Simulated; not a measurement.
# SrCl2 (Fm-3m): Sr_i (8-fold void), q = +2, part 2 of 2

How does the lattice of SrCl2 (Fm-3m) respond to Sr_i (8-fold void) at charge +2, and which states lie at the filling edge? The model is a cell of 54 host atoms with 1 Sr put in.

Plane-wave PAW DFT, PBEsol; relaxation and single points of a defect supercell at fixed charge in a uniform background.

So far: The starting structure; Relaxing the atoms, PBEsol.

**3. Single point on the relaxed structure**

Level of this step: plane-wave PAW DFT, PBEsol; single point of a charged defect supercell on the structure relaxed with PBEsol.

Defect states can disperse in a cell of this size, so the energy is taken again at a 2×2×2 shifted mesh, on the relaxed structure. This run also reports how far each state near the gap is spread.

The sampling is now a 2×2×2 shifted mesh.

The input, qp2.point/input.yaml:

```yaml
crystal:
  checkpoint: "../qp2.relax.run"
  host: checkpoint
total_charge: 2
basis:
  ecutwfc: 420
  xc_grid: 2
hamiltonian:
  xc: pbesol
kpoints:
  mp_grid: { grid: [2, 2, 2], shift: [0.5, 0.5, 0.5] }
scf:
  occupations: { method: fermi_dirac, width: 0.01 }
  max_iter: 60
output:
  forces: true
  eigenvalues: true
  charged_corrections:
    epsilon: 3.02
    static_epsilon: 7.8
    defect_position: [0.25, 0.833333, 0.166667]
  eigenstates: { localisation: true }
  populations: true
  band_densities: [{ bands: [v1, v1] }, { bands: [c1, c1] }]
  write_density: true
  write_potential: true
  volumetric_format: npy
  elf: true
checkpoint:
  read: "../qp2.relax.run"
  write: "../qp2.point.run"
  compress: false
  write_wavefunctions: false
  write_every: 100000
```

On the command line:

```bash
$ dft run input.yaml --threads 4 --pin off --max-ram 14131MiB --backend cpu --events-out ev --progress --plain --runs-dir out
```

Numbers of over 12 decimals in the logs are rounded to 6 here.

Output:

```text
[...]
crystal.checkpoint: the structure is that of <dir>, a `relax` run, at its step 4: its result, under pbesol at a charge of 2 e; 55 atoms read, 0 with a starting moment; crystal.structure_sha256 for this input is
[...]
Crystal: 55 atoms, lattice volume = 1483.219 Å³
Basis set: ecut = 420 eV, 29085 PW (Γ), exchange–correlation on 144×200×200 points (8 copies of the dense FFT grid, shifted against one another)
Bands: 275, of which v1, the nominal top of the filled ones, is band 220 counted from 1 (219 counted from 0)
Symmetry: 1 space group operations
[...]
k-points: 4 of 8 (time reversal used)
[...]
Stability of the state it starts from, as read at its close in the unpolarized treatment: not read negative (Ritz values of 1 − χ₀K, real part plus size of imaginary part, from 1.1 to 1.9, by its mixing steps under no symmetry)
[...]
iter 1 solved again at ethr=2.25e-7 eV; its pass at ethr=3.10e-3 eV (dr2=9.88e-4 eV) is discarded
[...]
SCF iter   4: F=-104691.347544 eV  HF=-104691.347544 eV  |F-HF|=4.99e-8  |Δ(HF+E_count)|=   3.39e-7  Δρ=7.38e-7  dr2=1.69e-8  ethr=2.27e-11  ⟨swp⟩=15.2  Hψ=8935  notcnv=0
SCF 1 converged in 4 iterations: F = -104691.347544 eV  dr2 = 1.69e-8
[...]
SCF converged after 4 iterations
Free energy (F): -104691.347544 eV
[...]
Internal energy: -104691.347544 eV  (E = F + TS)
E sigma→0 (E₀):  -104691.347544 eV
Fermi energy:    5.888861 eV
[...]
--- Forces (eV/Å), atoms counted from 1 ---
  atom   1  Sr    -0.00351016     0.00068157    -0.00234091
  atom   2  Cl     0.00301071     0.00173790     0.00193046
  atom   3  Cl    -0.00024936    -0.00292696    -0.00209914
  [... 7 atoms left out ...]
  atom  11  Cl    -0.00270703     0.00270666    -0.00009281
  [... 8 atoms left out ...]
  atom  20  Cl     0.00234612     0.00260880     0.00055902
  atom  21  Cl    -0.00251708    -0.00025743    -0.00135292
  [... 2 atoms left out ...]
  atom  24  Cl    -0.00005588    -0.00443705    -0.00119647
  [... 1 atom left out ...]
  atom  26  Cl     0.00156484     0.00188520     0.00478988
  [... 20 atoms left out ...]
  atom  47  Cl     0.00521439    -0.00077140     0.00229622
  atom  48  Cl    -0.00455094    -0.00241608     0.00005095
  atom  49  Sr     0.00071473    -0.00134344    -0.00158060
  [... 5 atoms left out ...]
  atom  55  Sr    -0.00115332     0.00164659     0.00223102
  max |Σ_I F_I| component: 2.56e-7 eV/Å
--- Charged-cell corrections in eV (Makov–Payne, q = +2.000 e, ε = 3.020 of the electrons, 7.800 with the ions) ---
[...]
E_corr1          = +2.344953  (monopole, q²α_M/2εL)
  F Makov-Payne    = n/a  (the rows are of the electrons' constant alone; dft place-levels tells what screens the charge)
[...]
--- Band table (eV) ---
[...]
[... further k-points left out ...]
--- Löwdin populations: 55 sites ---
  site symbol       q [e]
     0     Sr      8.3551
     1     Cl      7.7090
     2     Cl      7.6929
  [... 7 atoms left out ...]
    10     Cl      7.6929
  [... 8 atoms left out ...]
    19     Cl      7.6949
    20     Cl      7.6950
  [... 2 atoms left out ...]
    23     Cl      7.6930
  [... 1 atom left out ...]
    25     Cl      7.6929
  [... 20 atoms left out ...]
    46     Cl      7.6949
    47     Cl      7.6950
    48     Sr      8.3551
  [... 5 atoms left out ...]
    54     Sr      8.3791
  spilling = 0.008911 (of n_electrons = 440.000000)
--- Band densities, each state counted as filled ---
  window                                       electrons  max residual (eV)  cut levels
  bands: [v1, v1]                               2.000000             3.1e-9           0
  bands: [c1, c1]                               2.000000             3.6e-4           0
```

The job ended after 1.9 min (4 threads of Arm Neoverse V2, shared host; peak memory 6.6 GiB).

In the SCF lines HF is the Harris–Foulkes energy and dr2 the Hartree energy of the density residual, in eV; the loop may stop once dr2 is under the threshold and the program's other checks hold. Hψ counts applications of the Hamiltonian.

Under PBEsol at a 2×2×2 shifted mesh the largest force component on this structure is 0.01 eV/Å.

States next to the filling edge at the first k-point, on the run's own zero (eigenstates.tsv). The participation number counts the atoms that a state is spread over, of 55; bands count from 0.

| spin | band | energy (eV) | occupation | participation | largest share on | share |
| --- | --- | --- | --- | --- | --- | --- |
| both | 214 | 3.277 | 2.00 | 29.4 | Cl45 | 0.06 |
| both | 215 | 3.290 | 2.00 | 32.9 | Cl41 | 0.04 |
| both | 216 | 3.329 | 2.00 | 28.2 | Cl23 | 0.07 |
| both | 217 | 3.378 | 2.00 | 17.5 | Cl32 | 0.12 |
| both | 218 | 3.450 | 2.00 | 30.9 | Cl5 | 0.06 |
| both | 219 | 3.478 | 2.00 | 33.2 | Cl23 | 0.05 |
| both | 220 | 8.287 | 0.00 | 8.3 | Sr55 | 0.30 |
| both | 221 | 8.292 | 0.00 | 8.4 | Sr55 | 0.30 |
| both | 222 | 9.066 | 0.00 | 53.3 | Sr55 | 0.03 |
| both | 223 | 9.309 | 0.00 | 43.1 | Sr49 | 0.05 |
| both | 224 | 9.319 | 0.00 | 39.1 | Sr28 | 0.05 |

Under PBEsol at the first k-point of a 2×2×2 shifted mesh, the highest filled state is spread over 33 of 55 atoms, and the lowest empty one, 4.81 eV above it, is spread over 8 of 55 atoms.

Valence electrons by atom (Löwdin), nearest atoms first, with the excess over far atoms of the same element, which can also hold differences between inequivalent host sites (the log counts sites from 0):

| atom | distance from the centre (Å) | electrons | excess |
| --- | --- | --- | --- |
| Sr55 | 0.01 | 8.379 | 0.025 |
| Cl11 | 2.90 | 7.693 | -0.014 |
| Cl21 | 2.90 | 7.695 | -0.012 |
| Cl20 | 2.90 | 7.695 | -0.012 |
| Cl24 | 2.90 | 7.693 | -0.014 |
| Cl48 | 2.90 | 7.695 | -0.012 |
| Cl47 | 2.91 | 7.695 | -0.012 |
| Cl26 | 2.91 | 7.693 | -0.014 |

Smooth density of the highest filled band in the ac plane at fractional y = 0.833, through the centre, with atoms of Sr within 0.45 Å of it.

Values in units of 1e-3 Å⁻³, 13 rows by 16 columns, each cell a mean:
```
0.2 0.2 0.3 0.2 0.2 1.5 3.5 2.4 0.5 0.2 0.3 0.1 0.1 0.7 1.4 0.9
0.2 0.0 0.0 0.0 0.0 0.2 0.7 1.0 0.5 0.1 0.0 0.0 0.0 0.1 0.3 0.4
1.2 0.9 0.3 0.0 0.0 0.0 0.1 0.3 0.6 0.6 0.3 0.0 0.0 0.0 0.2 0.6
3.7 6.1 3.4 0.6 0.1 0.2 0.2 0.4 1.8 3.0 2.0 0.4 0.1 0.2 0.2 0.8
0.4 1.1 1.4 0.5 0.3 2.3 4.2 2.4 0.6 0.7 0.9 0.3 0.2 1.3 2.2 1.3
0.8 0.1 0.0 0.0 0.1 0.9 3.0 3.7 1.7 0.3 0.0 0.0 0.1 0.6 1.7 1.7
0.2 0.1 0.0 0.0 0.0 0.0 0.1 0.1 0.2 0.1 0.0 0.0 0.0 0.0 0.1 0.2
2.0 3.0 1.3 0.2 0.0 0.0 0.0 0.2 0.7 1.0 0.5 0.1 0.0 0.0 0.0 0.4
0.6 1.9 1.8 0.5 0.2 0.9 1.2 0.4 0.4 1.1 1.1 0.3 0.1 0.7 1.2 0.4
0.4 0.1 0.1 0.1 0.1 0.6 2.5 2.7 0.8 0.1 0.1 0.1 0.1 0.8 2.6 2.1
0.2 0.0 0.0 0.0 0.0 0.0 0.2 0.4 0.3 0.1 0.0 0.0 0.0 0.0 0.2 0.4
1.7 1.5 0.3 0.1 0.0 0.0 0.0 0.2 1.1 1.6 0.5 0.1 0.0 0.0 0.1 0.5
1.1 2.8 1.8 0.3 0.1 0.5 0.5 0.2 0.9 2.5 1.7 0.3 0.1 0.5 0.5 0.2
```
Columns run along a (9.8 Å), rows up along c (14.7 Å). Atoms in or near the plane, at fractional coordinates: Sr at (0.25, 0.17).

Smooth density of the lowest empty band in the ac plane at fractional y = 0.833, through the centre, with atoms of Sr within 0.45 Å of it.

Ten steps, logarithmic in the rise over the least value, from '_' (0.00 × 1e-2 Å⁻³) to '@' (3.56 × 1e-2 Å⁻³), each cell a mean:
```
::----==--::......------::..__..::--==----....::::::..
..::::--------------::....::--------------::..::----::
......::::--------------::::------------::::......::::
______....::::::::------::..::::----::::::......______
__________........::::::....__....::::........________
__________________........__________........__________
______________________________....____________________
________________________________....__________________
______________________________________________......__
________________________________________________....__
__............______________________............______
....::::::::........______________........::::::::....
::::--------::::::::....____..____....::::::::------::
--::::--------------::::....::--::....::::------------
::....::::::::----------::..::----::..::----------::::
::--======--....::--====--::....::......::--==--::..__
++++********++++==--::------::..........::------..::==
**##%%%%####%%%%####++--::::--::::::..::::::--::..--++
**##%%@@@@@@@@@@@@%%##++--::::::::::::::::::::::::::==
--++**%%@@@@**%%@@%%##++==::__..::::::::::::::::::....
..==++##%%@@@@##@@@@%%##**==::..::::::::::::::::::::..
::--++**##%%@@@@%%@@@@%%##**++::::::--::::::::::::::::
--::::==****##############**++--..::----::::....::::::
--------::--====++++++++++==--..::------::..........::
```
Columns run along a (9.8 Å), rows up along c (14.7 Å). Atoms in or near the plane, at fractional coordinates: Sr at (0.25, 0.17).

Valence density in the ac plane at fractional y = 0.833, through the centre, with atoms of Sr within 0.45 Å of it. It is the smooth field of the valence electrons, not physical close to the nuclei.

Ten steps, logarithmic in the rise over the least value, from '0' (0.0 e/Å³) to '9' (2.5 e/Å³), each cell a mean:
```
322333234566543233322346664
431111113466653211111235666
432000001234543210000013455
321100000012232210000001223
333210000001233321000000123
555431000001345654210000123
566653211112245666422122123
345554323443334565432344433
323333224566543233332346664
431111113456653211111235666
431000001234543210000013455
321000000012333210000001123
332110000001234321000000122
555431000001345654210000123
566653211111246676421111123
356654333443234565432234433
333444334566532233322345665
533445434566653211111235666
544579986445553210000013455
333589999743333210000001123
443358999853344321000000123
566544678753456653210000123
467654334433346665421111123
345554334454334555432344432
```
Columns run along a (9.8 Å), rows up along c (14.7 Å). Atoms in or near the plane, at fractional coordinates: Sr at (0.25, 0.17).

From the caveats of place-levels on the PBEsol run of this state at a 2×2×2 shifted mesh, each cut to its opening words:

- charge +2: it parts from the run at its places by a charge that spreads by about 2.3 Å along one vector (1.4 Å or more is wide), by its potential at epsilon 3.02, taken [...]
- charge +2: its alignment with the host at atomic sites is doubtful: the mean over the far sites moves by -0.1147 eV from their farther parts to their nearer, more than [...]

**4. What came out**

| Item | Value |
| --- | --- |
| charge | +2 |
| total moment | none, the run has no spin polarisation |
| energy gained in the first finished relaxation of this state as set up | 2.18 eV, from the start as set up |
| largest displacement from the places given at the start | 0.26 Å |
| neighbours of Sr55 | Cl 2.90, Cl 2.90, Cl 2.90, Cl 2.90, Cl 2.90, Cl 2.90, Cl 2.90, Cl 2.91 Å |
| highest filled state at the first k-point | spread over 33 of 55 atoms |
| lowest empty state at the first k-point | 4.81 eV above it, spread over 8 of 55 atoms |

**Reading.** At charge +2 the cell relaxes by 2.18 eV from its start (a figure that depends in part on that start) in its first finished relaxation; after the last one (PBEsol) atoms stand up to 0.26 Å from the places given at the start; at the first k-point the highest filled state is spread over 33 of 55 atoms and the lowest empty one lies 4.81 eV above it. place-levels (PBEsol) holds charge +2 at 0 μB, and puts (+2/+1) at 4.11 eV above the valence top, with a gap of 5.25 eV. The energy fell by 2.179 eV from the randomly displaced start; against the sites as typed, Sr4 ends farthest off, by 0.26 Å, once the mean shift is taken out. Against a neutral run at the same places, place-levels reads the difference in charge as wide (2.26 Å where it is widest against the cell, wide from 1.38 Å); the carrier so read can be that of either run. Limits: PBEsol makes the gap too small and tends to spread out bound carriers.

[Logs are printed without paths, hosts, clocks, repeated set-up lines and the standing remarks that a program may print on its own settings, such as how far it seeks lower states.]

[Hosts, paths, dates, database ids (printed as entryN), source tags and the programs' standing remarks are cut or masked in the printed files.]

[A defect's name tells the site on which it was built; relaxed atoms can leave that site.]

[For some hosts the program warned that the k-mesh of the response run may be too coarse for force constants and the static dielectric constant; such warnings are not shown here.]
